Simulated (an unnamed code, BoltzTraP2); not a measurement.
# CsO: band edges, effective masses and transport

Aim: where do the bands of CsO have their extrema, how heavy are electrons and holes, and what Seebeck coefficient follows?

Main program and level: unnamed code; DFT LDA, scalar-relativistic, plane waves, PAW.

### Step 1. The starting structure

It takes space group Immm (No. 71, orthorhombic). The conventional cell has a = 4.322 Å, b = 6.430 Å, c = 7.517 Å, α = 90.00°, β = 90.00°, γ = 90.00°. Nearest to Cs lie 6 O at 2.97 to 3.08 Å. O has 1 O at 1.54 Å and 6 Cs at 2.97 to 3.08 Å nearest. Farther neighbours and most contacts between anions are not listed.

### Step 2. A first look on a coarse mesh

A coarse mesh with broad smearing shows cheaply whether there is a gap and how far the cell is from rest. The later settings follow from it.

input.yaml

```yaml
crystal:
  lattice:
    - [-2.161, 3.215, 3.7585]
    - [2.161, -3.215, 3.7585]
    - [2.161, 3.215, -3.7585]
  atoms:
    - { symbol: Cs, position: [0.75, 0.75, 0.0] }
    - { symbol: Cs, position: [0.25, 0.25, 0.0] }
    - { symbol: O, position: [0.62, 0.0, 0.62] }
    - { symbol: O, position: [0.38, 0.0, 0.38] }
kpoints:
  mp_grid: { grid: [6, 6, 6] }
hamiltonian:
  xc: lda
scf:
  occupations: { method: gaussian, width: 0.05 }
output:
  forces: true
  stress: true
  eigenvalues: true
```

The run is started by

```
$ dft run input.yaml --threads 2 --pin off --max-ram 5120MiB --backend cpu --events-out ev --progress --plain --runs-dir out
```

Numbers of over 12 decimals in the logs are rounded to 6 here.

The program printed:

```text
Engine: dft, x86_64-unknown-linux-gnu
Pseudopotentials: kind: paw
Pseudopotential: Cs, paw, valence charge 9, recommended cutoff 420 eV (normal), Cs.paw
Pseudopotential: O, paw, valence charge 6, recommended cutoff 420 eV (normal), O.paw
Functional definition: SPW92
  exchange = slater_x
  correlation = pw_c
Crystal: 4 atoms, lattice volume = 104.450 Å³
Basis set: ecut = 420 eV, 2017 PW (Γ)
Bands: 19, of which v1, the nominal top of the filled ones, is band 15 counted from 1 (14 counted from 0)
Symmetry: 8 space group operations
Space group: Immm (ITA 71), of the structure as read, at distance tolerance 4.7e-5 Å
k-points: 46 of 216
Non-local potential: Cs, projectors of the file, l = 0: 3, l = 1: 2, l = 2: 2, l = 3: 2
Non-local potential: O, projectors of the file, l = 0: 2, l = 1: 2, l = 2: 1
PAW form: soft (Blöchl's): semilocal exchange-correlation on the pseudo side does not see the compensation charge
PAW frozen core: Cs, regenerated for the run's functional, and the local potential with it (the file was generated under x = pbe(κ = 0.804, μ = 0.219515), c = pbe(β = 0.066725))
PAW frozen core: O, regenerated for the run's functional, and the local potential with it (the file was generated under x = pbe(κ = 0.804, μ = 0.219515), c = pbe(β = 0.066725))
PAW one-centre angular grid: Cs, 194 points (default); XC on 64 Gauss nodes
PAW one-centre angular grid: O, 110 points (default); XC on 64 Gauss nodes
Initial density: superposition of atomic densities (neutral atoms: chi_scale 0, normalization atom), corrected by the library's trained network
Initial wavefunctions: pseudopotential atomic-orbital guess
Functional: x = slater, c = lda
SCF iter   1: F=—  HF=-12119.669539 eV  |F-HF|=—  |Δ(HF+E_count)|=         —  Δρ=1.38e-2  dr2=2.18e-1  ethr=1.77e-3  ⟨swp⟩=6.3  Hψ=4994  notcnv=0
preconditioner: auto → none  [insulator: Δε(μ)=1.353 eV  Ē_g=9.926 eV  σ=0.050 eV  W_gap=1.00  n_scr=16 (ndim 8)  ℏωp=17.8 eV  f_vac=0.085  D(μ)=0.00/eV (n_scr^D=0)  ε∞_Penn≈4.2]
SCF iter   2: F=—  HF=-12119.663341 eV  |F-HF|=—  |Δ(HF+E_count)|=   6.20e-3  Δρ=1.32e-2  dr2=1.75e-1  ethr=7.26e-4  ⟨swp⟩=3.0  Hψ=2117  notcnv=0
SCF iter   3: F=—  HF=-12119.619861 eV  |F-HF|=—  |Δ(HF+E_count)|=   4.35e-2  Δρ=1.72e-3  dr2=1.58e-3  ethr=5.83e-4  ⟨swp⟩=2.3  Hψ=1494  notcnv=0
SCF iter   4: F=—  HF=-12119.619549 eV  |F-HF|=—  |Δ(HF+E_count)|=   3.12e-4  Δρ=3.30e-4  dr2=1.13e-4  ethr=5.27e-6  ⟨swp⟩=2.9  Hψ=1685  notcnv=0
SCF iter   5: F=—  HF=-12119.619525 eV  |F-HF|=—  |Δ(HF+E_count)|=   2.35e-5  Δρ=6.52e-5  dr2=2.91e-6  ethr=3.76e-7  ⟨swp⟩=3.0  Hψ=1470  notcnv=0
SCF iter   6: F=—  HF=-12119.619525 eV  |F-HF|=—  |Δ(HF+E_count)|=   7.31e-7  Δρ=1.41e-5  dr2=2.82e-7  ethr=9.70e-9  ⟨swp⟩=2.2  Hψ=1362  notcnv=0
SCF iter   7: F=-12119.619525 eV  HF=-12119.619525 eV  |F-HF|=2.07e-10  |Δ(HF+E_count)|=   7.45e-8  Δρ=3.43e-6  dr2=4.40e-9  ethr=3.33e-10  ⟨swp⟩=4.8  Hψ=3748  notcnv=0
SCF 1 converged in 7 iterations: F = -12119.619525 eV  dr2 = 4.40e-9
  greatest PAW one-centre occupation: 0.928 electrons in one spin orbital (limit 2), on the Cs atom at site 1 (counted from 0), in its partial waves of l = 0
SCF converged after 7 iterations
Free energy (F): -12119.619525 eV
Harris-Foulkes:  -12119.619525 eV  (|F-HF|=2.07e-10)
Internal energy: -12119.619525 eV  (E = F + TS)
E sigma→0 (E₀):  -12119.619525 eV
Fermi energy:    7.136443 eV
--- Per-component energies (eV) ---
  E_band       = -93.120508
  E_kinetic    = 629.958268
  E_local      = -1397.109597  (includes V_loc(G=0)·N_el)
  E_nonlocal   = 165.098087
  E_hartree    = 533.512947
  E_xc         = -491.499588
  E_vxc        = -440.858740  (∫ρ·V_xc dr)
  E_paw        = -10097.805274  (= ΣΔE_a)
  E_vpaw       = -117.237830  (= ΣTr[D̂ρ^β])
  E_aug_tail   = 0.004737  (compensation charges beyond the density's cutoff)
  E_ewald      = -1462.514061
  E_core_change = 0.734955  (= ΣΔE_core)
  E_smearing   = -0.000000  (= −TS)
  E_closure    = -0.000000  (closes the sum)
  Σ components = -12119.619525   (vs F -12119.619525, Δ=0.00e0)
--- Forces (eV/Å), atoms counted from 1 ---
  atom   1  Cs     0.00000000     0.00000000    -0.26324777
  atom   2  Cs     0.00000000     0.00000000     0.26324777
  atom   3  O      0.00000000    -1.31894531     0.00000000
  atom   4  O      0.00000000     1.31894531     0.00000000
  max |Σ_I F_I| component: 2.22e-16 eV/Å
--- Stress (GPa, compression-positive) ---
       -2.816569       0.000000       0.000000
        0.000000      -5.391045       0.000000
        0.000000       0.000000      -3.150604
  P = ⅓ Tr σ = -3.7861 GPa (-37.861 kbar)
--- Band table (eV; the first three rows and the last of 46) ---
  k-point 0: bands = [... 11 lower, 2.6497, 2.7260, 5.5870, 6.3025, 8.0505, 8.2747, 9.2572, 10.5012]
  k-point 1: bands = [... 11 lower, 2.6926, 2.8877, 5.5854, 6.1534, 8.2350, 9.0924, 9.6234, 10.8675]
  k-point 2: bands = [... 11 lower, 2.8501, 3.0871, 5.5902, 5.7589, 8.7222, 9.5560, 9.8486, 10.6505]
  k-point 45: bands = [... 11 lower, 2.5191, 3.0156, 5.6618, 5.8560, 8.3107, 9.4530, 10.0212, 10.2860]
```

Elapsed: 1.9 s, on 2 threads of Intel Xeon Platinum 8488C (Sapphire Rapids), shared host; peak memory 0.45 GiB.

Reading the cycles: dr2 is the Hartree energy of the density residual (eV), the measure of convergence; HF is the Harris–Foulkes estimate of the energy, which meets the free energy F at convergence.

This step gave:

```
free energy                         : -12119.6195 eV
pressure                            : -3.786 GPa
energy per atom                     : -3029.9049 eV
volume per atom                     : 26.11 Å³
VBM k                               : 0, 0, 0
CBM k                               : 0.1667, -0.1667, 0.1667
gap on the ground-state mesh        : 1.669 eV
direct gap on the ground-state mesh : 1.748 eV
```

Force by atom:

| atom | x (eV/Å) | y (eV/Å) | z (eV/Å) | size |
| --- | --- | --- | --- | --- |
| Cs1 | 0.00 | 0.00 | -0.26 | 0.26 |
| Cs2 | 0.00 | 0.00 | 0.26 | 0.26 |
| O3 | 0.00 | -1.32 | 0.00 | 1.32 |
| O4 | 0.00 | 1.32 | 0.00 | 1.32 |

The cell starts stretched (-3.8 GPa), and the mesh shows a gap of 1.67 eV.

### Step 3. Run at the given cell

The cell keeps its given size, so that the results do not carry the functional's error in volume. The ions relax in it.

input.yaml, the sections that differ from step 2:

```yaml
kpoints:
  mp_grid: { grid: [8, 8, 8] }
scf:
  occupations: { method: gaussian, width: 0.02 }
output:
  forces: true
  stress: true
  eigenvalues: true
  populations: true
relax:
  adjacent_minimum: "off"
  f_tol: 0.001
  max_steps: 60
# crystal, hamiltonian: as in step 2
```

The program printed:

```text
Warning: output.stress: scf.convergence.dr2_threshold = 1e-9 eV (the default of a walk held to its f_tol) is looser than the 4e-10 eV advised for a printed stress (1e-10 eV for each atom of the cell: 4). What an SCF threshold leaves in a stress goes as its square root, and in the free energy as the threshold itself, and one threshold admits the most on a small cell: [figures from the program's tests cut] Every solve  [...]
[...]
Crystal: 4 atoms, lattice volume = 104.450 Å³
Basis set: ecut = 420 eV, 2017 PW (Γ)
Bands: 19, of which v1, the nominal top of the filled ones, is band 15 counted from 1 (14 counted from 0)
Symmetry: 8 space group operations
[...]
k-points: 95 of 512
[...]
SCF iter   1: F=—  HF=-12119.669540 eV  |F-HF|=—  |Δ(HF+E_count)|=         —  Δρ=1.38e-2  dr2=2.18e-1  ethr=1.77e-3  ⟨swp⟩=6.6  Hψ=10568  notcnv=0
[...]
SCF iter   7: F=-12119.619530 eV  HF=-12119.619530 eV  |F-HF|=9.09e-12  |Δ(HF+E_count)|=   6.73e-8  Δρ=3.36e-6  dr2=4.10e-9  ethr=3.33e-10  ⟨swp⟩=4.6  Hψ=7230  notcnv=0
SCF 1 converged in 7 iterations: F = -12119.619530 eV  dr2 = 4.10e-9
[...]
relax step   1: F+E_penalty+E_count = -12119.61952989 eV  Δ(F+E_penalty+E_count) = +0.000e0 eV  max|allowed force component| = 1.319e0 eV/Å  Δτ_max = 0.0000 Å  (7 SCF iters, dr2 threshold 1.00e-7 eV, accepted)
[...]
iter 1 solved again at ethr=5.37e-4 eV; its pass at ethr=3.10e-3 eV (dr2=1.61e-1 eV) is discarded
[...]
SCF iter   6: F=-12119.635064 eV  HF=-12119.635064 eV  |F-HF|=9.14e-8  |Δ(HF+E_count)|=   3.78e-7  Δρ=3.05e-5  dr2=1.94e-7  ethr=3.27e-8  ⟨swp⟩=4.0  Hψ=6675  notcnv=0
SCF 2 converged in 6 iterations: F = -12119.635064 eV  dr2 = 1.94e-7
relax step   2: F+E_penalty+E_count = -12119.63506446 eV  Δ(F+E_penalty+E_count) = -1.553e-2 eV  max|allowed force component| = 8.503e-1 eV/Å  Δτ_max = 0.1608 Å  (6 SCF iters, dr2 threshold 1.00e-4 eV, accepted)
SCF iter   1: F=—  HF=-12119.725928 eV  |F-HF|=—  |Δ(HF+E_count)|=         —  Δρ=1.08e-2  dr2=1.15e-1  ethr=2.32e-3  ⟨swp⟩=4.2  Hψ=6452  notcnv=0
[...]
SCF iter   6: F=-12119.684989 eV  HF=-12119.684989 eV  |F-HF|=1.33e-7  |Δ(HF+E_count)|=   6.13e-7  Δρ=7.14e-5  dr2=7.33e-7  ethr=1.51e-7  ⟨swp⟩=6.1  Hψ=8696  notcnv=0
SCF 3 converged in 6 iterations: F = -12119.684989 eV  dr2 = 7.33e-7
[...]
relax step   3: F+E_penalty+E_count = -12119.68498889 eV  Δ(F+E_penalty+E_count) = -4.992e-2 eV  max|allowed force component| = 5.323e-1 eV/Å  Δτ_max = 0.1041 Å  (6 SCF iters, dr2 threshold 4.52e-5 eV, accepted)
[...]
relax step   4: F+E_penalty+E_count = -12119.69162830 eV  Δ(F+E_penalty+E_count) = -6.639e-3 eV  max|allowed force component| = 2.632e-2 eV/Å  Δτ_max = 0.0124 Å  (5 SCF iters, dr2 threshold 1.00e-4 eV, accepted)
[...]
relax step   5: F+E_penalty+E_count = -12119.69162842 eV  Δ(F+E_penalty+E_count) = -1.207e-7 eV  max|allowed force component| = 2.507e-2 eV/Å  Δτ_max = 0.0000 Å  (5 SCF iters, accepted)
[...]
relax step   6: F+E_penalty+E_count = -12119.69164201 eV  Δ(F+E_penalty+E_count) = -1.359e-5 eV  max|allowed force component| = 1.695e-2 eV/Å  Δτ_max = 0.0041 Å  (5 SCF iters, dr2 threshold 3.93e-8 eV, accepted)
[...]
relax step   7: F+E_penalty+E_count = -12119.69166258 eV  Δ(F+E_penalty+E_count) = -2.057e-5 eV  max|allowed force component| = 7.789e-4 eV/Å  Δτ_max = 0.0019 Å  (4 SCF iters, dr2 threshold 1.31e-7 eV, accepted)
[...]
SCF iter   4: F=-12119.691663 eV  HF=-12119.691663 eV  |F-HF|=5.46e-12  |Δ(HF+E_count)|=   3.28e-9  Δρ=6.26e-7  dr2=8.36e-11  ethr=3.33e-12  ⟨swp⟩=3.0  Hψ=7274  notcnv=0
SCF 8 converged in 4 iterations: F = -12119.691663 eV  dr2 = 8.36e-11
relax step   8: F+E_penalty+E_count = -12119.69166259 eV  Δ(F+E_penalty+E_count) = -1.032e-8 eV  max|allowed force component| = 7.085e-4 eV/Å  Δτ_max = 0.0000 Å  (4 SCF iters, accepted)
SCF converged after 4 iterations
Free energy (F): -12119.691663 eV
[...]
Internal energy: -12119.691663 eV  (E = F + TS)
E sigma→0 (E₀):  -12119.691663 eV
Fermi energy:    7.291732 eV
[...]
--- Forces (eV/Å), atoms counted from 1 ---
  atom   1  Cs     0.00000000     0.00000000     0.00005294
  atom   2  Cs     0.00000000     0.00000000    -0.00005294
  atom   3  O      0.00000000     0.00070853     0.00000000
  atom   4  O      0.00000000    -0.00070853     0.00000000
  max |Σ_I F_I| component: 1.08e-19 eV/Å
--- Stress (GPa, compression-positive) ---
       -2.338663       0.000000       0.000000
        0.000000      -2.327030       0.000000
        0.000000       0.000000      -2.454792
  P = ⅓ Tr σ = -2.3735 GPa (-23.735 kbar)
--- Band table (eV; the first three rows and the last of 95) ---
  k-point 0: bands = [... 11 lower, 2.4075, 2.4082, 5.7748, 6.5382, 8.0946, 8.6428, 9.2361, 10.5599]
  k-point 1: bands = [... 11 lower, 2.4241, 2.5219, 5.7841, 6.4516, 8.2717, 9.0305, 9.4850, 10.7691]
  k-point 2: bands = [... 11 lower, 2.5124, 2.7310, 5.8006, 6.2045, 8.6386, 9.5940, 10.1682, 10.6879]
  k-point 94: bands = [... 11 lower, 2.2099, 2.7134, 5.9093, 6.0537, 8.3552, 9.9795, 10.1911, 10.4080]
--- Relaxed structure (8 steps of the walk, 8 accepted, 0 SCFs on fresh bases) ---
  F+E_penalty+E_count = -12119.69166259 eV   max|allowed force component| = 7.085e-4 eV/Å
  atoms:
    - { symbol: Cs, position: [0.740862, 0.740862, 0.0] }
    - { symbol: Cs, position: [0.259138, 0.259138, 0.0] }
    - { symbol: O, position: [0.614075, 0, 0.614075] }
    - { symbol: O, position: [0.385925, 0, 0.385925] }
--- Löwdin populations: 4 sites ---
  site symbol       q [e]
     0     Cs      8.1071
     1     Cs      8.1071
     2      O      6.6913
     3      O      6.6913
  spilling = 0.013442 (of n_electrons = 30.000000)
```

It took 25 s on 2 threads; peak memory 0.54 GiB; 50 s of CPU time.

The steps of the relaxation:

| step | energy less that of the first step (eV) | largest force component (eV/Å) |
| --- | --- | --- |
| 1 | 0.0000 | 1.3189 |
| 2 | -0.0155 | 0.8503 |
| 3 | -0.0655 | 0.5323 |
| 4 | -0.0721 | 0.0263 |
| 5 | -0.0721 | 0.0251 |
| 6 | -0.0721 | 0.0170 |
| 7 | -0.0721 | 0.0008 |
| 8 | -0.0721 | 0.0007 |

The run keeps the 8 symmetry operations that it works with, so distortions that break them were not tested.

The atoms that moved most (Å):

```
atom     dx      dy      dz  length
 Cs1  0.000   0.000  -0.069   0.069
 Cs2  0.000   0.000   0.069   0.069
  O3  0.000  -0.038   0.000   0.038
  O4  0.000   0.038   0.000   0.038
```

The relaxed structure:

```cif
data_structure
_symmetry_space_group_name_H-M 'P 1'
_symmetry_Int_Tables_number 1
_cell_length_a 5.3975
_cell_length_b 5.3975
_cell_length_c 5.3975
_cell_angle_alpha 132.797
_cell_angle_beta 106.882
_cell_angle_gamma 91.731
_cell_volume 104.45
loop_
_atom_site_label
_atom_site_type_symbol
_atom_site_fract_x
_atom_site_fract_y
_atom_site_fract_z
_atom_site_occupancy
Cs1 Cs 0.74086 0.74086 0.00000 1
Cs2 Cs 0.25914 0.25914 0.00000 1
O3 O 0.61407 0.00000 0.61407 1
O4 O 0.38593 0.00000 0.38593 1
```

Numbers from this step:

- free energy: -12119.6917 eV
- pressure: -2.373 GPa
- energy per atom: -3029.9229 eV
- CBM k: 0.125, -0.125, 0.125
- gap on the ground-state mesh: 1.507 eV
- direct gap on the ground-state mesh: 1.556 eV

The relaxation ends 18 meV an atom lower, with a largest force component of 7.1e-4 eV/Å.

### Step 4. Band mesh and path

Transport needs the bands over the whole zone. They are solved at fixed density on 12×12×12 points, with empty bands.

input.yaml

```yaml
crystal:
  lattice:
    - [-2.161, 3.215, 3.7585]
    - [2.161, -3.215, 3.7585]
    - [2.161, 3.215, -3.7585]
  atoms:
    - { symbol: Cs, position: [0.7408617847, 0.7408617847, 0.0] }
    - { symbol: Cs, position: [0.2591382153, 0.2591382153, 0.0] }
    - { symbol: O, position: [0.6140747822, 0.0, 0.6140747822] }
    - { symbol: O, position: [0.3859252178, 0.0, 0.3859252178] }
kpoints:
  mp_grid: { grid: [8, 8, 8] }
  band_path:
    path:
      - [[0.0, 0.0, 0.0], [0.5, 0.5, -0.5], [0.33264573, 0.66735427, -0.33264573]]
      - [[-0.33264573, 0.33264573, 0.33264573], [0.0, 0.0, 0.0], [0.43292491, -0.43292491, 0.43292491]]
      - [[0.56707509, 0.43292491, -0.43292491], [0.5, 0.5, -0.5]]
      - [[0.0, 0.0, 0.0], [0.0, 0.5, 0.0], [0.25, 0.25, 0.25], [0.5, 0.0, 0.0], [0.0, 0.0, 0.0], [0.0, 0.0, 0.5], [0.25, 0.25, 0.25]]
    npoints: 8
hamiltonian:
  xc: lda
scf:
  occupations: { method: gaussian, width: 0.01 }
  n_extra_bands: 10
output:
  eigenvalues: true
  boltztrap: { nscf_kmesh: [12, 12, 12] }
checkpoint:
  read: start.run
  write: ck
  compress: false
  write_wavefunctions: false
  write_every: 100000
```

The program printed:

```text
[...]
Crystal: 4 atoms, lattice volume = 104.450 Å³
Basis set: ecut = 420 eV, 2017 PW (Γ)
Bands: 25, of which v1, the nominal top of the filled ones, is band 15 counted from 1 (14 counted from 0)
Symmetry: 8 space group operations
[...]
k-points: 95 of 512
[...]
SCF iter   1: F=—  HF=-12119.691663 eV  |F-HF|=—  |Δ(HF+E_count)|=         —  Δρ=7.15e-7  dr2=1.66e-10  ethr=7.04e-7  ⟨swp⟩=3.4  Hψ=20508  notcnv=0  defer=1
eigensolver tolerance schedule: the retry pair's looser diagonalisation over-reported the residual by 1273289.63 of it (diagonalisation noise at an unbounded share of the residual, at the tolerance the schedule requests for it); recorded, not acted on — ethr = c·dr2/N_el stays at c = 1.0e-1
[...]
SCF iter   2: F=—  HF=-12119.691663 eV  |F-HF|=—  |Δ(HF+E_count)|=   5.13e-8  Δρ=4.94e-7  dr2=2.05e-10  ethr=1.00e-12  ⟨swp⟩=5.8  Hψ=8274  notcnv=0
SCF iter   3: F=-12119.691663 eV  HF=-12119.691663 eV  |F-HF|=1.82e-12  |Δ(HF+E_count)|=  4.55e-11  Δρ=2.34e-7  dr2=1.38e-11  ethr=1.00e-12  ⟨swp⟩=1.0  Hψ=5511  notcnv=0
SCF 1 converged in 3 iterations: F = -12119.691663 eV  dr2 = 1.38e-11
[...]
NSCF: frozen V_eff on 92 k-points
[...]
SCF converged after 3 iterations
Free energy (F): -12119.691663 eV
[...]
Internal energy: -12119.691663 eV  (E = F + TS)
E sigma→0 (E₀):  -12119.691663 eV
Fermi energy:    7.291802 eV
[...]
--- Band table (eV; the first three rows and the last of 95) ---
  k-point 0: bands = [... 11 lower, 2.4075, 2.4082, 5.7748, 6.5382, 8.0946, 8.6428, 9.2361, 10.5599, ... 6 higher]
  k-point 1: bands = [... 11 lower, 2.4241, 2.5219, 5.7841, 6.4516, 8.2717, 9.0305, 9.4850, 10.7691, ... 6 higher]
  k-point 2: bands = [... 11 lower, 2.5124, 2.7310, 5.8006, 6.2045, 8.6386, 9.5940, 10.1682, 10.6879, ... 6 higher]
  k-point 94: bands = [... 11 lower, 2.2099, 2.7134, 5.9093, 6.0538, 8.3552, 9.9795, 10.1911, 10.4080, ... 6 higher]
```

Elapsed: 11 s, on 2 threads; peak memory 0.64 GiB; 22 s of CPU time.

Electronic bands along the path, in eV, zero at the Fermi level of the run; v1 is the highest filled band, c1 the lowest empty one:

```csv
point,v4,v3,v2,v1,c1,c2,c3,c4
Γ,-4.88,-4.88,-1.52,-0.75,0.80,1.35,1.94,3.27
halfway,-5.02,-4.69,-1.38,-1.12,1.50,2.00,2.34,4.09
X,-5.08,-4.58,-1.38,-1.24,1.06,2.69,2.90,3.12
halfway,-4.85,-4.58,-1.42,-1.29,1.41,2.93,3.04,3.12
F2,-4.52,-4.50,-1.42,-1.38,1.63,3.06,3.31,3.68
jump to Σ0,-4.52,-4.50,-1.42,-1.38,1.63,3.06,3.31,3.68
halfway,-4.68,-4.46,-1.51,-1.05,1.68,2.25,2.76,3.77
Γ,-4.88,-4.88,-1.52,-0.75,0.80,1.35,1.94,3.27
halfway,-4.84,-4.77,-1.36,-1.10,0.95,2.28,3.19,3.76
Y0,-5.04,-4.59,-1.38,-1.24,1.10,2.53,2.86,3.48
jump to U0,-5.04,-4.59,-1.38,-1.24,1.10,2.53,2.86,3.48
halfway,-5.07,-4.58,-1.38,-1.24,1.07,2.73,2.75,3.27
X,-5.08,-4.58,-1.38,-1.24,1.06,2.69,2.90,3.12
jump to Γ,-4.88,-4.88,-1.52,-0.75,0.80,1.35,1.94,3.27
halfway,-4.71,-4.60,-1.51,-1.01,1.54,2.12,2.80,3.88
R,-4.46,-4.36,-1.57,-1.15,1.76,2.89,4.09,4.18
halfway,-4.48,-4.37,-1.58,-1.30,1.95,2.73,3.29,3.38
W,-4.50,-4.38,-1.60,-1.43,2.30,2.34,2.64,3.33
halfway,-4.64,-4.58,-1.40,-1.39,1.76,2.99,3.04,3.63
S,-4.90,-4.69,-1.33,-1.19,1.55,2.83,3.25,3.90
halfway,-4.90,-4.79,-1.42,-0.98,1.07,2.19,2.61,3.35
Γ,-4.88,-4.88,-1.52,-0.75,0.80,1.35,1.94,3.27
halfway,-4.78,-4.56,-1.49,-1.09,1.35,2.30,2.88,3.40
T,-4.54,-4.40,-1.58,-1.49,1.79,2.00,2.53,3.50
halfway,-4.46,-4.45,-1.59,-1.46,1.97,2.13,2.82,3.23
W,-4.50,-4.38,-1.60,-1.43,2.30,2.34,2.64,3.33
```

On this path the gap is indirect, 1.50 eV, with the valence top at Γ and the conduction bottom between Γ and Y0. The least direct gap is 1.54 eV.

(Part 1 of 3 ends here.)

[Launcher and loader lines and one remark on files are left out of these logs.]

[Logs are printed without paths, hosts, clocks, repeated set-up lines and the standing remarks that a program may print on its own settings, such as how far it seeks lower states.]

[Hosts, paths, dates, database ids (printed as entryN), source tags and the programs' standing remarks are cut or masked in the printed files.]
